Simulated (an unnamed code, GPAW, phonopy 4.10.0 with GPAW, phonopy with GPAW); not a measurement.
**Li2O (Fm-3m): converging finite-displacement phonons**

Aim: how the phonons of Li2O (Fm-3m) from displaced cells move with one setting.

Method: DFT PBE, scalar-relativistic, plane waves, PAW (first level), in the unnamed code.

**What experiment says.**

“Metastable Cation-Disordered Niobium Tungsten Oxides as Li-ion Battery Anode Materials” (2023, arxiv:2306.08735) reports for Li2O, antifluorite, by Raman spectroscopy (reference compound, spectrum in the supplementary information): Raman mode (T2g) about 520 cm⁻¹ [reference compound quoted in passing for comparison; spectrum shown only in the …].

This is a report of a sequence of runs, with most program output left out.

### Step 1. The structure

Symmetry: Fm-3m, No. 225, cubic system. The conventional cell has a = 4.610 Å, b = 4.610 Å, c = 4.610 Å, α = 90.00°, β = 90.00°, γ = 90.00°. Nearest to Li lie 4 O at 2.00 Å. O has 8 Li at 2.00 Å nearest. Farther neighbours and most contacts between anions are not listed.

Structure file:

```cif
data_structure
_symmetry_space_group_name_H-M 'P 1'
_symmetry_Int_Tables_number 1
_cell_length_a 3.2598
_cell_length_b 3.2598
_cell_length_c 3.2598
_cell_angle_alpha 60.000
_cell_angle_beta 60.000
_cell_angle_gamma 60.000
_cell_volume 24.49
loop_
_atom_site_label
_atom_site_type_symbol
_atom_site_fract_x
_atom_site_fract_y
_atom_site_fract_z
_atom_site_occupancy
Li1 Li 0.75000 0.75000 0.75000 1
Li2 Li 0.25000 0.25000 0.25000 1
O3 O 0.00000 0.00000 0.00000 1
```

### Step 2. A probe with smearing

A cheap run with smearing and empty bands tells whether the crystal has a gap, which sets the smearing width and the k meshes later on.

File input.yaml:

```yaml
crystal:
  lattice:
    - [-2.305, 0.0, 2.305]
    - [0.0, 2.305, 2.305]
    - [-2.305, 2.305, 0.0]
  atoms:
    - { symbol: Li, position: [0.75, 0.75, 0.75] }
    - { symbol: Li, position: [0.25, 0.25, 0.25] }
    - { symbol: O, position: [0.0, 0.0, 0.0] }
kpoints:
  mp_grid: { grid: [6, 6, 6] }
hamiltonian:
  xc: pbe
scf:
  occupations: { method: gaussian, width: 0.1 }
output:
  forces: true
  stress: true
  eigenvalues: true
```

Started as:

```console
$ dft run input.yaml --threads 2 --pin off --max-ram 5120MiB --backend cpu --events-out ev --progress --plain --runs-dir out
```

Wall time 0.5 s (2 threads of Arm Neoverse N1, shared host); peak memory 0.24 GiB; 0.82 s of CPU time.

Worked out from the results:

```yaml
pressure: 0.8502 GPa
gap_on_the_k_mesh: 5.004 eV
volume_per_atom: 8.164 Å³
```

A gap of 5.0 eV opens on this mesh, so the crystal is taken as an insulator; the start stands at 0.85 GPa.

### Step 3. Relaxing the cell and atoms

Harmonic phonons need atoms free of forces, and the cell at zero pressure is wanted, so the reference level first brings cell and atoms to rest.

input.yaml, the sections that differ from step 2:

```yaml
kpoints:
  mp_grid: { grid: [8, 8, 8] }
scf:
  occupations: { method: gaussian, width: 0.02 }
output:
  forces: true
  stress: true
  eigenvalues: true
  write_density: true
  write_potential: true
  elf: true
  volumetric_format: npy
relax:
  adjacent_minimum: "off"
  f_tol: 0.005
  max_steps: 80
  cell: { stress_tol: 0.05 }
# crystal, hamiltonian: as in step 2
```

Elapsed: 3.9 s, on 2 threads; peak memory 0.27 GiB; 7 s of CPU time.

Relaxation path:

```tsv
step	energy less that of the first step (eV)	largest force component (eV/Å)	pressure (GPa)	volume (Å³)
1	0.0000	0.0000	0.85	24.49
2	-0.0001	0.0000	0.56	24.57
3	0.0001	0.0000	0.01	24.73
4*	-0.0007	0.0000	0.06	24.73
5	-0.0007	0.0000	0.00	24.75
6*	-0.0007	0.0000	0.00	24.75
```

Relaxation steps marked * repeat the geometry before them on a plane-wave basis chosen anew for their cell, so energy and pressure can jump there.

Forces are held to the 48 operations that the run works with; a distortion that breaks them can't arise in this run.

```tsv
conventional cell, symmetrised	before	after	change
a (Å)	4.610	4.626	+0.3 %
b (Å)	4.610	4.626	+0.3 %
c (Å)	4.610	4.626	+0.3 %
volume (Å³/atom)	8.16	8.25	+1.0 %
```

Final coordinates:

```xyz
3
Lattice="-2.3130 0.0000 2.3130 0.0000 2.3130 2.3130 -2.3130 2.3130 0.0000" Properties=species:S:1:pos:R:3 pbc="T T T"
Li   -3.4695    3.4695    3.4695
Li   -1.1565    1.1565    1.1565
O     0.0000    0.0000    0.0000
```

Worked out from the results:

```
pressure          : 0.003755 GPa
gap on the k-mesh : 4.984 eV
volume per atom   : 8.250 Å³
```

### Step 4. Tight relaxation

Linear response wants forces and stress near zero, so the relaxation is tightened. Mesh or smearing change with it, which can move the cell a little.

File input.yaml:

```yaml
crystal:
  lattice:
    - [-2.3130253921, 0.0, 2.3130253921]
    - [0.0, 2.3130253921, 2.3130253921]
    - [-2.3130253921, 2.3130253921, 0.0]
  atoms:
    - { symbol: Li, position: [0.75, 0.75, 0.75] }
    - { symbol: Li, position: [0.25, 0.25, 0.25] }
    - { symbol: O, position: [0.0, 0.0, 0.0] }
kpoints:
  mp_grid: { grid: [8, 8, 8] }
hamiltonian:
  xc: pbe
scf:
  occupations: { method: fixed }
output:
  forces: true
  stress: true
  eigenvalues: true
relax:
  adjacent_minimum: "off"
  f_tol: 0.001
  max_steps: 60
  cell: { stress_tol: 0.01 }
```

Wall time 1.3 s (2 threads); peak memory 0.26 GiB.

Little changed from the start: no atom moved by 0.005 Å and no cell edge by 0.1 %.

Worked out from the results:

```
pressure : 0.003774 GPa
```

The pressure is down to 0.004 GPa, small enough for phonons.

### Step 5. Linear response in the unnamed code

Linear response needs no supercell and no finite shift, so it serves as the reference. The response to a field is asked too, for the Born charges and infrared strengths.

input.yaml, the sections that differ from step 4:

```yaml
output:
  eigenvalues: true
phonons:
  method: dfpt
  dielectric: true
  rigid_motions: translations
# crystal, kpoints, hamiltonian, scf: as in step 4
# relax: removed
```

The job ended after 8.7 s (2 threads; peak memory 0.36 GiB).

Worked out from the results:

```yaml
sum_rule_residual_before_enforcement: 3.43e-4 eV/Å²
miss_of_the_charge_sum_rule: 5.39e-6 e
highest_optical_zone_centre_mode_no_lo_to_term: 519.4 cm⁻¹
lowest_optical_zone_centre_mode: 422.2 cm⁻¹
mean_high_frequency_dielectric_constant: 2.916
largest_born_charge_in_size_third_of_the_trace: 1.810 e
mean_static_dielectric_constant: 7.835
highest_mode_moved_by_the_lo_to_term: 692.1 cm⁻¹
```

No LO-TO term; unit eigenvectors of the mass-weighted matrix. Modes at Γ, with each element's share of the kinetic energy:

```tsv
mode	frequency (cm⁻¹)	symmetry	Li %	O %
1	0.0	T1u	46	54
2	0.0	T1u	46	54
3	0.0	T1u	46	54
4	422.2	T1u	54	46
5	422.2	T1u	54	46
6	422.2	T1u	54	46
7	519.4	T2g	100	0
8	519.4	T2g	100	0
9	519.4	T2g	100	0
```

Displacements in mode 4 (422.2 cm⁻¹), the largest set to 1:
```
Li1 -1.00  0.00  0.00
Li2 -1.00  0.00  0.00
O3   0.87  0.00  0.00
```

Displacements in mode 9 (519.4 cm⁻¹), the largest set to 1:
```
Li1  0.00 -0.43 -1.00
Li2  0.00  0.43  1.00
O3   0.00  0.00  0.00
```

Transverse modes. Lines of the infrared spectrum (strongest = 100):

```tsv
position (cm⁻¹)	label	IR intensity ((D/Å)²/amu), degenerate modes summed, relative
422	T1u	100
519	T2g	0.0
```

The lowest optical mode at Γ lies at 422 cm⁻¹.

### Step 6. Displaced cells, basis dzp

At the zone centre all cells move alike, so single atoms of the unit cell are moved, by 0.02 Å along the few directions that symmetry leaves unlike. Atomic orbitals (dzp) on a grid make a smaller and less complete basis than plane waves.

This step: DFT PBE, scalar-relativistic, numerical atomic orbitals (dzp), GPAW PAW setups (GPAW 26.7.0).

File forces.py:

```python
import os
import numpy as np
from ase.io import read, write
from gpaw import GPAW, FermiDirac
from glob import glob
from ase.parallel import parprint, world

def calculator(label):
    return GPAW(mode='lcao', basis='dzp', h=0.14, xc='PBE', kpts={'size': (8, 8, 8), 'gamma': True},
                occupations=FermiDirac(0.01), convergence={'density': 1e-7}, maxiter=200, txt=label + '.txt')

forces = []
for name in sorted(glob('POSCAR-*')):
    atoms = read(name, format='vasp')
    atoms.calc = calculator(name.replace('POSCAR', 'disp'))
    forces.append(atoms.get_forces())
    parprint(name, 'energy', round(atoms.get_potential_energy(), 6), 'eV  largest force', round(float(abs(forces[-1]).max()), 5), 'eV/A', flush=True)
if world.rank == 0:
    np.save('forces.npy', np.array(forces))
```

File POSCAR:

```
Li O 
 1.0000000000000000
    -2.3130253921000001    0.0000000000000000    2.3130253921000001
     0.0000000000000000    2.3130253921000001    2.3130253921000001
    -2.3130253921000001    2.3130253921000001    0.0000000000000000
 Li  O  
   2   1
Direct
  0.7500000000000000  0.7500000000000000  0.7500000000000000
  0.2500000000000000  0.2500000000000000  0.2500000000000000
 -0.0000000000000000  0.0000000000000000 -0.0000000000000000
```

File displace.py:

```python
import phonopy
from phonopy.interface.calculator import read_crystal_structure, write_supercells_with_displacements

cell, info = read_crystal_structure('POSCAR', interface_mode='vasp')
ph = phonopy.Phonopy(cell, supercell_matrix=[1, 1, 1], primitive_matrix='P')
ph.generate_displacements(distance=0.02)
write_supercells_with_displacements('vasp', ph.supercell, ph.supercells_with_displacements)
ph.save('phonopy_disp.yaml')
print(len(ph.supercells_with_displacements), 'displaced supercells of', len(ph.supercell), 'atoms')
```

Started as:

```console
$ python displace.py
$ mpirun -n 2 gpaw python forces.py
```

The run was cut off at its time limit.

The time allotted to this level ran out, so this level gives no phonons.

### Step 7. Displaced cells, basis sz(dzp)

Each added shell lets the density follow the moving atom better, at a higher cost. Atomic orbitals (sz(dzp)) on a grid make a smaller and less complete basis than plane waves.

This step: DFT PBE, scalar-relativistic, numerical atomic orbitals (sz(dzp)), GPAW PAW setups (GPAW 26.7.0).

Edit forces.py of step 6 so:

```diff
@@ -8,3 +8,3 @@
 def calculator(label):
-    return GPAW(mode='lcao', basis='dzp', h=0.14, xc='PBE', kpts={'size': (8, 8, 8), 'gamma': True},
+    return GPAW(mode='lcao', basis='sz(dzp)', h=0.14, xc='PBE', kpts={'size': (8, 8, 8), 'gamma': True},
                 occupations=FermiDirac(0.01), convergence={'density': 1e-7}, maxiter=200, txt=label + '.txt')
```

POSCAR is that of step 6.

displace.py is that of step 6.

The largest force components lie between 0.064 and 0.097 eV/Å. The forces don't sum to zero: up to 0.020 eV/Å is left over, a ripple of the grid that the frequencies inherit.

### Step 8. From forces to phonons, basis sz(dzp)

Forces over shifts give the constants, symmetry fills in the rest, and the drift of the forces is removed so that the acoustic modes vanish at Γ.

File phonons.py:

```python
import numpy as np
import phonopy

ph = phonopy.load('phonopy_disp.yaml', produce_fc=False, is_nac=False)
f = np.load('forces.npy')
ph.forces = f - f.mean(axis=1, keepdims=True)
ph.produce_force_constants()
ph.symmetrize_force_constants()
ph.run_qpoints([[0, 0, 0]])
print('THz', np.round(ph.qpoints.frequencies[0], 3))
ph.set_irreps([0, 0, 0], degeneracy_tolerance=0.05)
ph.show_irreps()
```

Started as:

```console
$ python phonons.py
```

Numbers from this step:

```yaml
highest_optical_zone_centre_mode_no_lo_to_term: 647.3 cm⁻¹
lowest_optical_zone_centre_mode: 439.9 cm⁻¹
```

No LO-TO term; unit eigenvectors of the mass-weighted matrix. The modes at Γ (shares of kinetic energy by element, %):

```tsv
mode	frequency (cm⁻¹)	symmetry	Li %	O %
1	0.0	T1u	46	54
2	0.0	T1u	46	54
3	0.0	T1u	46	54
4	439.9	T1u	54	46
5	439.9	T1u	54	46
6	439.9	T1u	54	46
7	647.3	T2g	100	0
8	647.3	T2g	100	0
9	647.3	T2g	100	0
```

Displacements in mode 5 (439.9 cm⁻¹), the largest set to 1:
```
Li1 -0.12 -0.41 -1.00
Li2 -0.12 -0.41 -1.00
O3   0.10  0.36  0.87
```

Displacements in mode 7 (647.3 cm⁻¹), the largest set to 1:
```
Li1  0.00 -0.01  1.00
Li2  0.00  0.01 -1.00
O3   0.00  0.00  0.00
```

The highest optical mode goes from 519 cm⁻¹ in the first run to 647 cm⁻¹ in the same cell.

### Step 9. The two compared: unnamed-code PBE and GPAW PBE sz(dzp)

Both runs label their modes, so like is set beside like.

Numbers from this step:

```yaml
root_mean_square_difference: 91.3 cm⁻¹
largest_difference: 127.9 cm⁻¹
```

Optical modes, paired by symmetry label. Frequencies side by side, by row:

```tsv
q (reciprocal lattice)	mode	unnamed-code PBE (cm⁻¹)	GPAW PBE sz(dzp) (cm⁻¹)
0 0 0	4	422.2	439.9
0 0 0	5	422.2	439.9
0 0 0	6	422.2	439.9
0 0 0	7	519.4	647.3
0 0 0	8	519.4	647.3
0 0 0	9	519.4	647.3
```

The largest difference on the solved modes is 127.9 cm⁻¹, 25 % of the first level's highest frequency, on a mode that goes from 519 to 647 cm⁻¹.

### Step 10. Displaced cells, basis szp(dzp)

Atomic orbitals (szp(dzp)) on a grid make a smaller and less complete basis than plane waves.

This step: DFT PBE, scalar-relativistic, numerical atomic orbitals (szp(dzp)), GPAW PAW setups (GPAW 26.7.0).

Edit forces.py of step 7 so:

```diff
@@ -8,3 +8,3 @@
 def calculator(label):
-    return GPAW(mode='lcao', basis='sz(dzp)', h=0.14, xc='PBE', kpts={'size': (8, 8, 8), 'gamma': True},
+    return GPAW(mode='lcao', basis='szp(dzp)', h=0.14, xc='PBE', kpts={'size': (8, 8, 8), 'gamma': True},
                 occupations=FermiDirac(0.01), convergence={'density': 1e-7}, maxiter=200, txt=label + '.txt')
```

POSCAR is that of step 7.

displace.py is that of step 7.

Started as:

```console
$ python displace.py
$ mpirun -n 2 gpaw python forces.py
```

The run was cut off at its time limit.

The time allotted to this level ran out, so this level gives no phonons.

### Step 11. Forces on displaced atoms, basis dz(dzp)

Atomic orbitals (dz(dzp)) on a grid make a smaller and less complete basis than plane waves.

This step: DFT PBE, scalar-relativistic, numerical atomic orbitals (dz(dzp)), GPAW PAW setups (GPAW 26.7.0).

Edit forces.py of step 10 so:

```diff
@@ -8,3 +8,3 @@
 def calculator(label):
-    return GPAW(mode='lcao', basis='szp(dzp)', h=0.14, xc='PBE', kpts={'size': (8, 8, 8), 'gamma': True},
+    return GPAW(mode='lcao', basis='dz(dzp)', h=0.14, xc='PBE', kpts={'size': (8, 8, 8), 'gamma': True},
                 occupations=FermiDirac(0.01), convergence={'density': 1e-7}, maxiter=200, txt=label + '.txt')
```

POSCAR is that of step 10.

displace.py is that of step 10.

The largest force components lie between 0.071 and 0.089 eV/Å. The forces don't sum to zero: up to 0.018 eV/Å is left over, a ripple of the grid that the frequencies inherit.

### Step 12. Force constants by phonopy, basis dz(dzp)

phonons.py is that of step 8.

Started as:

```console
$ python phonons.py
```

The highest optical mode goes from 519 cm⁻¹ in the first run to 609 cm⁻¹ in the same cell.

### Step 13. Side by side: unnamed-code PBE and GPAW PBE dz(dzp)

Numbers from this step:

```
root-mean-square difference : 68.67 cm⁻¹
largest difference          : 89.7 cm⁻¹
```

Optical modes, paired by symmetry label. Frequencies side by side, by row:

```tsv
q (reciprocal lattice)	mode	unnamed-code PBE (cm⁻¹)	GPAW PBE dz(dzp) (cm⁻¹)
0 0 0	4	422.2	459.4
0 0 0	5	422.2	459.4
0 0 0	6	422.2	459.4
0 0 0	7	519.4	609.1
0 0 0	8	519.4	609.1
0 0 0	9	519.4	609.1
```

The largest difference on the solved modes is 89.7 cm⁻¹, 17 % of the first level's highest frequency, on a mode that goes from 519 to 609 cm⁻¹.

### Step 14. All levels side by side

Results are set side by side.

Optical modes at the zone centre, no LO-TO term. Levels:

```tsv
level	volume (Å³/atom)	highest (cm⁻¹)	median (cm⁻¹)	lowest optical (cm⁻¹)	imaginary modes	CPU time (s)
unnamed-code PBE	8.25	519.4	470.8	422.2	0	16.7
GPAW PBE sz(dzp)	8.25	647.3	543.6	439.9	0	-
GPAW PBE dz(dzp)	8.25	609.1	534.3	459.4	0	-
```

The highest mode spans 519.4 to 647.3 cm⁻¹ over the rows.

### Step 15. Results

```yaml
space_group_after_relaxation: Fm-3m
volume_per_atom: 8.25 Å³
gap_on_the_k_mesh: 4.98 eV
highest_and_lowest_optical_mode_dft_pbe: 519 and 422 cm⁻¹
highest_and_lowest_optical_mode_gpaw_pbe_sz_dzp: 647 and 440 cm⁻¹
highest_and_lowest_optical_mode_gpaw_pbe_dz_dzp: 609 and 459 cm⁻¹
highest_optical_zone_centre_mode_no_lo_to_term_first_level: 519.4 cm⁻¹
```

What this shows: No other member holds the modes within 5 cm⁻¹ of GPAW PBE sz(dzp); the nearest moves one by 38.2 cm⁻¹, so the series doesn't show convergence. Against the linear-response reference GPAW PBE sz(dzp) misses by 18 % of its highest frequency (root mean square), an offset that the series doesn't resolve (program, basis, potentials). With unnamed-code PBE the optical modes of Li2O at the zone centre run from 422 to 519 cm⁻¹, so it is stable at Γ. Without the LO-TO term the highest polar mode is the transverse one. No row of the table has an imaginary mode at the zone centre; other wavevectors were not solved. All members share one cell. These are harmonic frequencies at zero temperature: anharmonic shifts and linewidths and thermal expansion are left out.

Computed beside measured:

| quantity | measured | PBE |
| --- | --- | --- |
| Raman mode, T2g (cm⁻¹) | 520 | 519 (-0.1 %) |

Measured values from arxiv:2306.08735 (2023).

How well it matches: The Raman mode is off by -0.1 %: good agreement. The grades are ours: good and fair within 3 and 7 % for the Raman mode. For Raman mode the calculation has a static lattice, without zero-point motion or thermal expansion.

[Host names and launcher messages were left out of these logs when they were recorded.]

[Logs are printed without paths, hosts, clocks, repeated set-up lines and the standing remarks that a program may print on its own settings, such as how far it seeks lower states.]

[Hosts, paths, dates, database ids (printed as entryN), source tags and the programs' standing remarks are cut or masked in the printed files.]
